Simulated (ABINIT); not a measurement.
## Selenium (P3_121, 3 atoms a cell): Bethe-Salpeter spectra with ABINIT

Wanted: excitons and ε₂ of Selenium (P3_121, 3 atoms a cell), with cost.

Program: ABINIT 10.8.3. Level of theory: PBE and many-body steps on it, plane waves. Results are calculated unless marked as measured.

**1. The starting structure**

It takes space group P3_121 (No. 152, trigonal). The conventional cell has a = 4.366 Å, b = 4.366 Å, c = 4.954 Å, α = 90.00°, β = 90.00°, γ = 120.00°. Nearest to Se lie 2 Se at 2.37 Å.

The cell and positions come from the Crystallography Open Database and are kept as given unless a step says otherwise.

**2. Empty states on the mesh, 3×3×2 mesh, 119 bands**

This step: ABINIT 10.8.3; DFT, PBE, plane waves, norm-conserving pseudopotentials.

The sums over transitions need many empty states on a uniform mesh; this step solves for them.

The input, run.abi:

```
acell 3*1.0 Angstrom
rprim 
  4.366199999998 0.000000000000 0.000000000000
  -2.183099999999 3.781240118002 0.000000000000
  0.000000000000 0.000000000000 4.953600000000
ntypat 1
znucl 34
natom 3
typat 1 1 1
xred 
  0.225400000000 0.000000000000 0.333333333333
  0.000000000000 0.225400000000 0.666666666667
  0.774600000000 0.774600000000 -0.000000000000
pp_dirpath "pseudos"
pseudos "Se.upf"
ecut 48
ngkpt 3 3 2
nshiftk 1
shiftk 0 0 0
kptopt 1
chksymbreak 0
iscf -2
irdden 1
istwfk *1
nband 119
nbdbuf 10
tolwfr 1e-09
nstep 60
prtvol 0
indata_prefix "in"
outdata_prefix "out"
tmpdata_prefix "tmp"
```

On the command line:

```
$ OMP_NUM_THREADS=1 mpirun -n 4 abinit run.abi > log
```

Numbers of over 12 decimals in the logs are rounded to 6 here.

Log:

```text
.Version 10.8.3 of ABINIT. v10.8.2 released Aug 2026.

 Symmetries : space group P3_1 2 1 (#152); Bravais hP (primitive hexag.)
[... echo of the input left out ...]
== DATASET  1 ==================================================================
-   mpi_nproc: 4, omp_nthreads: 1 (-1 if OMP is not activated)

--- !DatasetInfo
iteration_state: {dtset: 1, }
dimensions: {natom: 3, nkpt: 6, mband: 119, nsppol: 1, nspinor: 1, nspden: 1, mpw: 8799, }
cutoff_energies: {ecut:  48.0, pawecutdg:  -1.0, }
[...]
1.66093    1.66093    1.71069    1.74356    1.79833    1.79833    1.80940    1.80940
   1.83407    1.83706    1.84668    1.84668    1.84903    1.88818    1.88819    1.88974
   2.05291    2.05293    2.10790    2.10823    2.11907    2.14223    2.14606
 prteigrs : prtvol=0 or 1, do not print more k-points.

== END DATASET(S) ==============================================================
================================================================================

 -outvars: echo values of variables after computation  --------
            nband         119
             nkpt           6
          spgroup         152
 [... the other variables as echoed above ...]

 Calculation completed.
```

Wall time 47 s (4 MPI ranks of Arm Neoverse V2, shared host); peak memory 0.42 GiB.

This step gave:

| Property | Result |
| --- | --- |
| gap | 1.261 eV |
| k of the valence top | 0.3333, 0.3333, 0.5 |
| k of the conduction bottom | 0.3333, 0.3333, 0.5 |
| least direct gap | 1.261 eV |
| k points computed | 6 |
| lowest point of the top converged band, above the valence top | 45.70 eV |

On this mesh the gap is 1.261 eV.

The density comes from a self-consistent run that is not shown.

**3. Screening, 3×3×2 mesh, 109 bands, screening to 119.7 eV**

The RPA dielectric matrix is built and inverted for each q.

This step: RPA screening on PBE, plane waves, norm-conserving pseudopotentials.

Edit run.abi of step 2 so:

```diff
@@ -21,10 +21,11 @@
 chksymbreak 0
-iscf -2
-irdden 1
 istwfk *1
-nband 119
-nbdbuf 10
-tolwfr 1e-09
-nstep 60
-prtvol 0
+occopt 1
+irdwfk 1
+optdriver 3
+nband 109
+ecuteps 4.4
+inclvkb 2
+awtr 1
+symchi 1
 indata_prefix "in"
```

Log:

```text
.Version 10.8.3 of ABINIT. v10.8.2 released Aug 2026.

 Symmetries : space group P3_1 2 1 (#152); Bravais hP (primitive hexag.)
[... echo of the input left out ...]
== DATASET  1 ==================================================================
-   mpi_nproc: 4, omp_nthreads: 1 (-1 if OMP is not activated)

--- !DatasetInfo
iteration_state: {dtset: 1, }
dimensions: {natom: 3, nkpt: 6, mband: 109, nsppol: 1, nspinor: 1, nspden: 1, mpw: 8799, }
cutoff_energies: {ecut:  48.0, pawecutdg:  -1.0, }
[...]
--------------------------------------------------------------------------------
[... chi0 elements left out ...]
 For q-point:  0.000010 0.000020 0.000030
  dielectric constant =  15.7077
  dielectric constant without local fields =  17.8696

  Average fulfillment of the sum rule on Im[epsilon] for q-point    1 :     26.02  [%]
[... wings left out ...]
  q-point number  2        q = ( 0.333333, 0.000000, 0.000000) [r.l.u.]
--------------------------------------------------------------------------------
[... chi0 elements left out ...]
  Average fulfillment of the sum rule on Im[epsilon] for q-point    2 :     28.69  [%]

 [... 4 further q-points ...]
```

It took 46 s on 4 MPI ranks; peak memory 1.7 GiB; 3.1 min of CPU time.

Numbers from this step:

```yaml
eps_infinity_with_local_fields_on_this_mesh_along_the_program_s_q_direction: 15.71
the_same_without_local_fields: 17.87
plasma_frequency: 34.84 eV
plane_waves_in_the_screening_matrix: 237
```

Local fields lower ε∞ by 12 %. On a Γ-centred mesh this coarse the value itself is usually too large, while a short band sum pulls it down.

**4. Self-energy, 3×3×2 mesh, 109 bands, screening to 119.7 eV**

The self-energy is evaluated for the states that the input lists, and the levels follow from it, in one-shot runs by the linearised quasiparticle equation.

This step: G0W0 on PBE, plane waves, norm-conserving pseudopotentials.

Edit run.abi of step 3 so:

```diff
@@ -24,8 +24,17 @@
 irdwfk 1
-optdriver 3
+optdriver 4
 nband 109
+gwcalctyp 0
+ecutsigx 48
+symsigma 1
+nkptgw 2
+kptgw 
+  0.3333333333 0.3333333333 0.5000000000
+  0.0000000000 0.0000000000 0.0000000000
+bdgw 
+  35 39
+  34 38
 ecuteps 4.4
-inclvkb 2
-awtr 1
-symchi 1
+irdscr 1
+ppmodel 1
 indata_prefix "in"
```

Log:

```text
.Version 10.8.3 of ABINIT. v10.8.2 released Aug 2026.

 Symmetries : space group P3_1 2 1 (#152); Bravais hP (primitive hexag.)
[... echo of the input left out ...]
== DATASET  1 ==================================================================
-   mpi_nproc: 4, omp_nthreads: 1 (-1 if OMP is not activated)

--- !DatasetInfo
iteration_state: {dtset: 1, }
dimensions: {natom: 3, nkpt: 6, mband: 109, nsppol: 1, nspinor: 1, nspden: 1, mpw: 8799, }
cutoff_energies: {ecut:  48.0, pawecutdg:  -1.0, }
[...]
Band     E0 <VxcDFT>   SigX SigC(E0)      Z dSigC/dE  Sig(E)    E-E0       E
[...]
37   6.177 -14.122  -9.739  -3.495   0.785  -0.274 -13.425   0.697   6.875
       38   6.177 -14.122  -9.739  -3.495   0.785  -0.274 -13.425   0.697   6.875

== END DATASET(S) ==============================================================
================================================================================

 -outvars: echo values of variables after computation  --------
           etotal      0.0000000000E+00
            nband         109
             nkpt           6
          spgroup         152
 [... the other variables as echoed above ...]

 Calculation completed.
```

It took 8 s on 4 MPI ranks; peak memory 1.1 GiB.

Numbers from this step:

```yaml
g0w0_gap_on_the_points_computed: 1.911 eV
starting_gap_on_the_mesh: 1.261 eV
k_of_the_valence_top: 0.3333, 0.3333, 0.5
k_of_the_conduction_bottom: 0.3333, 0.3333, 0.5
least_direct_g0w0_gap_on_the_computed_points: 1.911 eV
```

The gap on the mesh goes from 1.26 eV to 1.91 eV, a correction of +0.65 eV.

The gap opens by 0.650 eV; the next steps shift the empty bands rigidly by 0.650 eV.

**5. Excitons**

Light makes an electron and a hole together. The Bethe-Salpeter equation adds their screened attraction and their exchange, in a window of bands around the gap.

This step: Bethe-Salpeter equation on PBE with a scissors shift, plane waves, norm-conserving pseudopotentials.

Edit run.abi of step 4 so:

```diff
@@ -24,17 +24,17 @@
 irdwfk 1
-optdriver 4
-nband 109
-gwcalctyp 0
-ecutsigx 48
-symsigma 1
-nkptgw 2
-kptgw 
-  0.3333333333 0.3333333333 0.5000000000
-  0.0000000000 0.0000000000 0.0000000000
-bdgw 
-  35 39
-  34 38
-ecuteps 4.4
+optdriver 99
+bs_calctype 1
+mbpt_sciss 0.650 eV
+bs_loband 31
+nband 40
+bs_exchange_term 1
+bs_coulomb_term 11
+bs_coupling 0
+bs_algorithm 1
+bs_freq_mesh 0 8 0.05 eV
+zcut 0.15 eV
+ecuteps 4
+ecutwfn 24
+inclvkb 2
 irdscr 1
-ppmodel 1
 indata_prefix "in"
```

Log:

```text
.Version 10.8.3 of ABINIT. v10.8.2 released Aug 2026.

 Symmetries : space group P3_1 2 1 (#152); Bravais hP (primitive hexag.)
[... echo of the input left out ...]
== DATASET  1 ==================================================================
-   mpi_nproc: 4, omp_nthreads: 1 (-1 if OMP is not activated)

--- !DatasetInfo
iteration_state: {dtset: 1, }
dimensions: {natom: 3, nkpt: 6, mband: 40, nsppol: 1, nspinor: 1, nspden: 1, mpw: 3126, }
cutoff_energies: {ecut:  24.0, pawecutdg:  -1.0, }
electrons: {nelect:   7.20000000E+01, charge:   0.00000000E+00, occopt:   1.00000000E+00, tsmear:   1.00000000E-02, }

 Exciton: Calculation of dielectric properties by solving the Bethe-Salpeter equation
 in frequency domain and reciprocal space on a transitions basis set.
 Based on a program developed by L. Reining, V. Olevano, F. Sottile,
 S. Albrecht, and G. Onida. Incorporated in ABINIT by M. Giantomassi.

.Using double precision arithmetic ; gwpc =  8

[... cell and pseudopotentials left out ...]
--------------------------------------------------------------------------------

 ==== K-mesh for the wavefunctions ====
 Number of points in the irreducible wedge :     6
[... list of points left out ...]
 Together with  6 symmetry operations and time-reversal symmetry
 yields    18 points in the full Brillouin Zone.

 ==== Q-mesh for the screening function ====
 Number of points in the irreducible wedge :     6
[... list of points left out ...]
 Together with  6 symmetry operations and time-reversal symmetry
 yields    18 points in the full Brillouin Zone.

 vcoul_init : cutoff-mode = AUXILIARY_FUNCTION
 q-points for optical limit:   1
     1)      0.000010    0.000020    0.000030
 setmesh: FFT mesh size selected  =    24x   24x   30
          total number of points  =        17280

 ==== Fundamental parameters for the solution of the Bethe-Salpeter equation: ====
 Algorithm: Direct diagonalization.
 Dimension of the v, W matrices,  npweps  = 225
 Cutoff for the wavefunctions,    npwwfn  = 3063
 Number of k-points in the IBZ,   nkibz   = 6
 Highest empty band included,     nband   = 40
 === Spin UP ===
 Number of resonant transitions          432
 Lowest occupied state                   31
 Highest occupied state                  36
 Lowest unoccupied state                 37
 Highest unoccupied state                40
 Minimum frequency [eV]           Emin    =   0.00
 Maximum frequency [eV]           Emax    =   8.00
 Frequency step [eV]              dE      =   0.05
 Lorentzian broadening [eV]       eta     =   0.15
 RPA L0 with KS energies and KS wavefunctions
 Scissors operator energy [eV] =          0.65
 Local fields effects (v term) included
 Excitonic effects (W term) included
 Full W_GG' included
 W is read from an external SCR file
 Resonant-only calculation (Hermitian case)

 Calculating epsilon_Macro(q-->0,w), along the following directions:
 q = (  1.137243  0.000000  0.000000) [r.l.u.]
 q = (  0.000000  1.137243  0.000000) [r.l.u.]
 q = (  0.000000  0.000000  1.489841) [r.l.u.]
 q = (  1.313175 -0.656588  0.000000) [r.l.u.]
 q = (  0.000000  1.137243  0.000000) [r.l.u.]
 q = (  0.000000  0.000000  1.489841) [r.l.u.]
 Number of electrons calculated from density =   71.3297; Expected =   72.0000
 average of density, n =  0.129245
 r_s =    1.2270
 omega_plasma =   34.6787 [eV]

. Writing resonant excitonic Hamiltonian on file out_BSR; file size=   0.00 [Gb].
 Direct diagonalization of the resonant excitonic Hamiltonian, Matrix size= 432
. Using LAPACK sequential version.
 Excitonic eigenvalues in eV up to n=   32
   1.72348   1.72503   1.73895   1.73969   2.44012   2.50700   2.74161   2.75423
   2.75853   2.76726   2.77621   2.79012   2.79919   2.80429   2.80765   2.81955
   2.87295   3.02503   3.20641   3.21319   3.21726   3.21974   3.26850   3.26872
   3.29404   3.29793   3.30215   3.32135   3.33295   3.34788   3.34954   3.35157

 First excitonic eigenvalue=    1.72 [eV]
 Last  excitonic eigenvalue=   12.92 [eV]

 GW  direct gap       1.91  0.00 [eV]
 EXC direct gap       1.72  0.00 [eV]
 EXC binding energy   0.19  0.00 [eV]

 Excitonic eigenvalues up to the GW energy gap [eV]
  1 (  1.72  0.00)
  2 (  1.73  0.00)
  3 (  1.74  0.00)
  4 (  1.74  0.00)

 Macroscopic dielectric function:
 omega [eV] <KS_RPA_nlf>  <GW_RPA_nlf>  <BSE>
   0.0000  16.9442   0.0000  13.3164   0.0000  14.0400   0.0000
   0.0500  16.9552   0.0690  13.3204   0.0244  14.0453   0.0324
   0.1000  16.9883   0.1391  13.3324   0.0489  14.0611   0.0650
   0.1500  17.0439   0.2111  13.3525   0.0738  14.0877   0.0981
   0.2000  17.1228   0.2864  13.3807   0.0991  14.1251   0.1319
   0.2500  17.2261   0.3660  13.4173   0.1249  14.1737   0.1668
   0.3000  17.3553   0.4516  13.4625   0.1516  14.2338   0.2030
   0.3500  17.5121   0.5449  13.5166   0.1793  14.3059   0.2408
   0.4000  17.6991   0.6480  13.5798   0.2081  14.3905   0.2806
   0.4500  17.9192   0.7636  13.6526   0.2383  14.4883   0.3229

 Writing KS-RPA macroscopic dielectric function without local fields to file: out_RPA_NLF_MDF
 Writing GW-RPA macroscopic dielectric function without local fields to file: out_GW_NLF_MDF
 Writing EXC Macroscopic dielectric function to file: out_EXC_MDF

== END DATASET(S) ==============================================================
================================================================================

 -outvars: echo values of variables after computation  --------
           etotal      0.0000000000E+00
            nband          40
             nkpt           6
          spgroup         152
 [... the other variables as echoed above ...]

 Calculation completed.
```

Run time: 7.7 s. Hardware: 4 MPI ranks; peak memory 0.56 GiB.

This step gave:

| Quantity | Value |
| --- | --- |
| direct gap of the transition levels | 1.911 eV |
| transitions in the window | 432 |
| first strong exciton (over a fiftieth of the strongest listed) | 1.723 eV |
| lowest state | 1.723 eV |
| binding of the lowest state below the direct gap | 0.1875 eV |
| Coulomb term of one mesh cell | 0.2289 eV |

The binding is 0.82 times the screened Coulomb term of one mesh cell (0.23 eV), so it is not shown settled.

The lowest state lies at 1.723 eV, 0.188 eV under the direct gap.

Lines within 3 meV are set at the lowest of them, and the highest group, which the list may cut short, is left out. Exciton lines, with heights relative to the strongest:

| position (eV) | lines merged | oscillator strength, relative |
| --- | --- | --- |
| 1.724 | 2 | 100 |
| 1.739 | 2 | 3.6 |
| 2.440 | 1 | 77 |
| 2.507 | 1 | 5.6 |
| 2.742 | 1 | 6.5 |
| 2.754 | 1 | 1.6 |
| 2.759 | 1 | 0.5 |
| 2.767 | 1 | 6.0 |
| 2.776 | 1 | 2.7 |
| 2.790 | 1 | 0.3 |
| 2.799 | 1 | 1.4 |
| 2.804 | 1 | 3.0 |
| 2.808 | 1 | 5.0 |

The ε₂ has structure finer than the step of the table below, so its rows give means over 0.25 eV, whole bins alone (the curve runs from 0 to 7.95 eV). Peaks (eV: height): BSE 1.750: 23.3, 2.450: 21.0, 3.350: 30.1; no electron-hole interaction 1.900: 23.5, 2.700: 17.9, 3.600: 30.3, 6.400: 7.16; Kohn-Sham, no shift 1.250: 23.4, 2.050: 17.8, 2.950: 30.3, 5.750: 7.15.

Mean over the three Cartesian directions of q; broadening 0.15 eV; transition window only. Limits: finite bands, cutoff and mesh; no spin-orbit coupling; coarse k mesh; exciton not shown settled in the k mesh. The ε₂ by photon energy; means over each step:

| photon energy (eV) | BSE | no electron-hole interaction | Kohn-Sham, no shift |
| --- | --- | --- | --- |
| 0.25 | 0.169 | 0.126 | 0.374 |
| 0.50 | 0.373 | 0.273 | 0.922 |
| 0.75 | 0.674 | 0.472 | 2.14 |
| 1.00 | 1.23 | 0.796 | 6.91 |
| 1.25 | 2.65 | 1.45 | 19.3 |
| 1.50 | 8.77 | 3.36 | 9.11 |
| 1.75 | 19.6 | 12.3 | 6.89 |
| 2.00 | 8.62 | 17.2 | 15.1 |
| 2.25 | 10.7 | 6.68 | 12.1 |
| 2.50 | 17.6 | 9.74 | 9.47 |
| 2.75 | 11.7 | 15.2 | 18.5 |
| 3.00 | 10.5 | 10.8 | 28.3 |
| 3.25 | 23.7 | 10.8 | 16.2 |
| 3.50 | 23.0 | 25.1 | 13.9 |
| 3.75 | 11.7 | 24.3 | 11.7 |
| 4.00 | 11.2 | 14.0 | 7.65 |
| 4.25 | 8.56 | 13.7 | 7.08 |
| 4.50 | 6.24 | 9.64 | 6.03 |
| 4.75 | 6.08 | 7.38 | 4.00 |
| 5.00 | 4.60 | 6.47 | 2.86 |
| 5.25 | 2.77 | 5.63 | 2.54 |
| 5.50 | 1.97 | 3.12 | 3.95 |
| 5.75 | 1.80 | 2.85 | 6.76 |
| 6.00 | 3.27 | 2.70 | 6.57 |
| 6.25 | 4.58 | 5.28 | 4.47 |
| 6.50 | 4.40 | 6.99 | 5.90 |
| 6.75 | 3.35 | 5.73 | 5.17 |
| 7.00 | 4.36 | 4.72 | 4.10 |
| 7.25 | 3.54 | 6.04 | 3.52 |
| 7.50 | 2.63 | 4.69 | 3.44 |
| 7.75 | 2.62 | 3.68 | 3.26 |

**6. Triplet (no exchange term)**

Edit run.abi of step 5 so:

```diff
@@ -27,5 +27,5 @@
 mbpt_sciss 0.650 eV
-bs_loband 31
-nband 40
-bs_exchange_term 1
+bs_loband 33
+nband 39
+bs_exchange_term 0
 bs_coulomb_term 11
@@ -33,3 +33,3 @@
 bs_algorithm 1
-bs_freq_mesh 0 8 0.05 eV
+bs_freq_mesh 0 6 0.05 eV
 zcut 0.15 eV
```

Log:

```text
.Version 10.8.3 of ABINIT. v10.8.2 released Aug 2026.

 Symmetries : space group P3_1 2 1 (#152); Bravais hP (primitive hexag.)
[... echo of the input left out ...]
== DATASET  1 ==================================================================
-   mpi_nproc: 4, omp_nthreads: 1 (-1 if OMP is not activated)

--- !DatasetInfo
iteration_state: {dtset: 1, }
dimensions: {natom: 3, nkpt: 6, mband: 39, nsppol: 1, nspinor: 1, nspden: 1, mpw: 3126, }
cutoff_energies: {ecut:  24.0, pawecutdg:  -1.0, }
electrons: {nelect:   7.20000000E+01, charge:   0.00000000E+00, occopt:   1.00000000E+00, tsmear:   1.00000000E-02, }

 Exciton: Calculation of dielectric properties by solving the Bethe-Salpeter equation
 in frequency domain and reciprocal space on a transitions basis set.
 Based on a program developed by L. Reining, V. Olevano, F. Sottile,
 S. Albrecht, and G. Onida. Incorporated in ABINIT by M. Giantomassi.

.Using double precision arithmetic ; gwpc =  8

[... cell and pseudopotentials left out ...]
--------------------------------------------------------------------------------

 ==== K-mesh for the wavefunctions ====
 Number of points in the irreducible wedge :     6
[... list of points left out ...]
 Together with  6 symmetry operations and time-reversal symmetry
 yields    18 points in the full Brillouin Zone.

 ==== Q-mesh for the screening function ====
 Number of points in the irreducible wedge :     6
[... list of points left out ...]
 Together with  6 symmetry operations and time-reversal symmetry
 yields    18 points in the full Brillouin Zone.

 vcoul_init : cutoff-mode = AUXILIARY_FUNCTION
 q-points for optical limit:   1
     1)      0.000010    0.000020    0.000030
 setmesh: FFT mesh size selected  =    24x   24x   30
[...]
Number of electrons calculated from density =   71.3297; Expected =   72.0000
 average of density, n =  0.129245
 r_s =    1.2270
 omega_plasma =   34.6787 [eV]

. Writing resonant excitonic Hamiltonian on file out_BSR; file size=   0.00 [Gb].
 Direct diagonalization of the resonant excitonic Hamiltonian, Matrix size= 216
. Using LAPACK sequential version.
 Excitonic eigenvalues in eV up to n=   32
   1.61207   1.61781   1.72165   1.72243   2.34192   2.49672   2.62157   2.63342
   2.71168   2.71799   2.72309   2.73611   2.74254   2.75350   2.76717   2.77944
   2.83320   2.92305   3.08566   3.08909   3.14129   3.15035   3.18287   3.19496
   3.23596   3.25323   3.26034   3.26725   3.27697   3.28566   3.31042   3.32034

 First excitonic eigenvalue=    1.61 [eV]
 Last  excitonic eigenvalue=    8.15 [eV]

 GW  direct gap       1.91  0.00 [eV]
 EXC direct gap       1.61  0.00 [eV]
 EXC binding energy   0.30  0.00 [eV]

 Excitonic eigenvalues up to the GW energy gap [eV]
  1 (  1.61  0.00)
  2 (  1.62  0.00)
  3 (  1.72  0.00)
  4 (  1.72  0.00)

 Macroscopic dielectric function:
 omega [eV] <KS_RPA_nlf>  <GW_RPA_nlf>  <BSE>
   0.0000  15.6886   0.0000  12.1703   0.0000  13.9264   0.0000
   0.0500  15.6996   0.0686  12.1743   0.0241  13.9325   0.0377
   0.1000  15.7324   0.1382  12.1861   0.0483  13.9509   0.0757
[...]
0.4000  16.4390   0.6445  12.4303   0.2055  14.3348   0.3293
   0.4500  16.6579   0.7597  12.5022   0.2354  14.4494   0.3797

 Writing KS-RPA macroscopic dielectric function without local fields to file: out_RPA_NLF_MDF
 Writing GW-RPA macroscopic dielectric function without local fields to file: out_GW_NLF_MDF
 Writing EXC Macroscopic dielectric function to file: out_EXC_MDF

== END DATASET(S) ==============================================================
================================================================================

 -outvars: echo values of variables after computation  --------
           etotal      0.0000000000E+00
            nband          39
             nkpt           6
          spgroup         152
 [... the other variables as echoed above ...]

 Calculation completed.
```

The job ended after 3.9 s (4 MPI ranks; peak memory 0.56 GiB).

The lowest triplet lies at 1.612 eV; without spin-orbit coupling triplets are dark, so no spectrum is read.

(Continued in part 2 of 3.)

[Paths, hosts, dates, memory and timing lines, banners, echoed tables and standing remarks are left out of the program output.]

[Logs are printed without paths, hosts, clocks, repeated set-up lines and the standing remarks that a program may print on its own settings, such as how far it seeks lower states.]

[Runs of the session that timed out or met a known fault of the program may be left out.]

[Hosts, paths, dates, database ids (printed as entryN), source tags and the programs' standing remarks are cut or masked in the printed files.]

[G0W0 gaps are taken among the corrected bands and points alone; a level outside them can change the order at an edge.]

[Where the unnamed code stands beside ABINIT at settings called matched, ABINIT's density can come from a denser mesh and the files from another edition; pairs whose starting gaps differed by over 0.03 eV were left out, so agreement reads better than it is.]
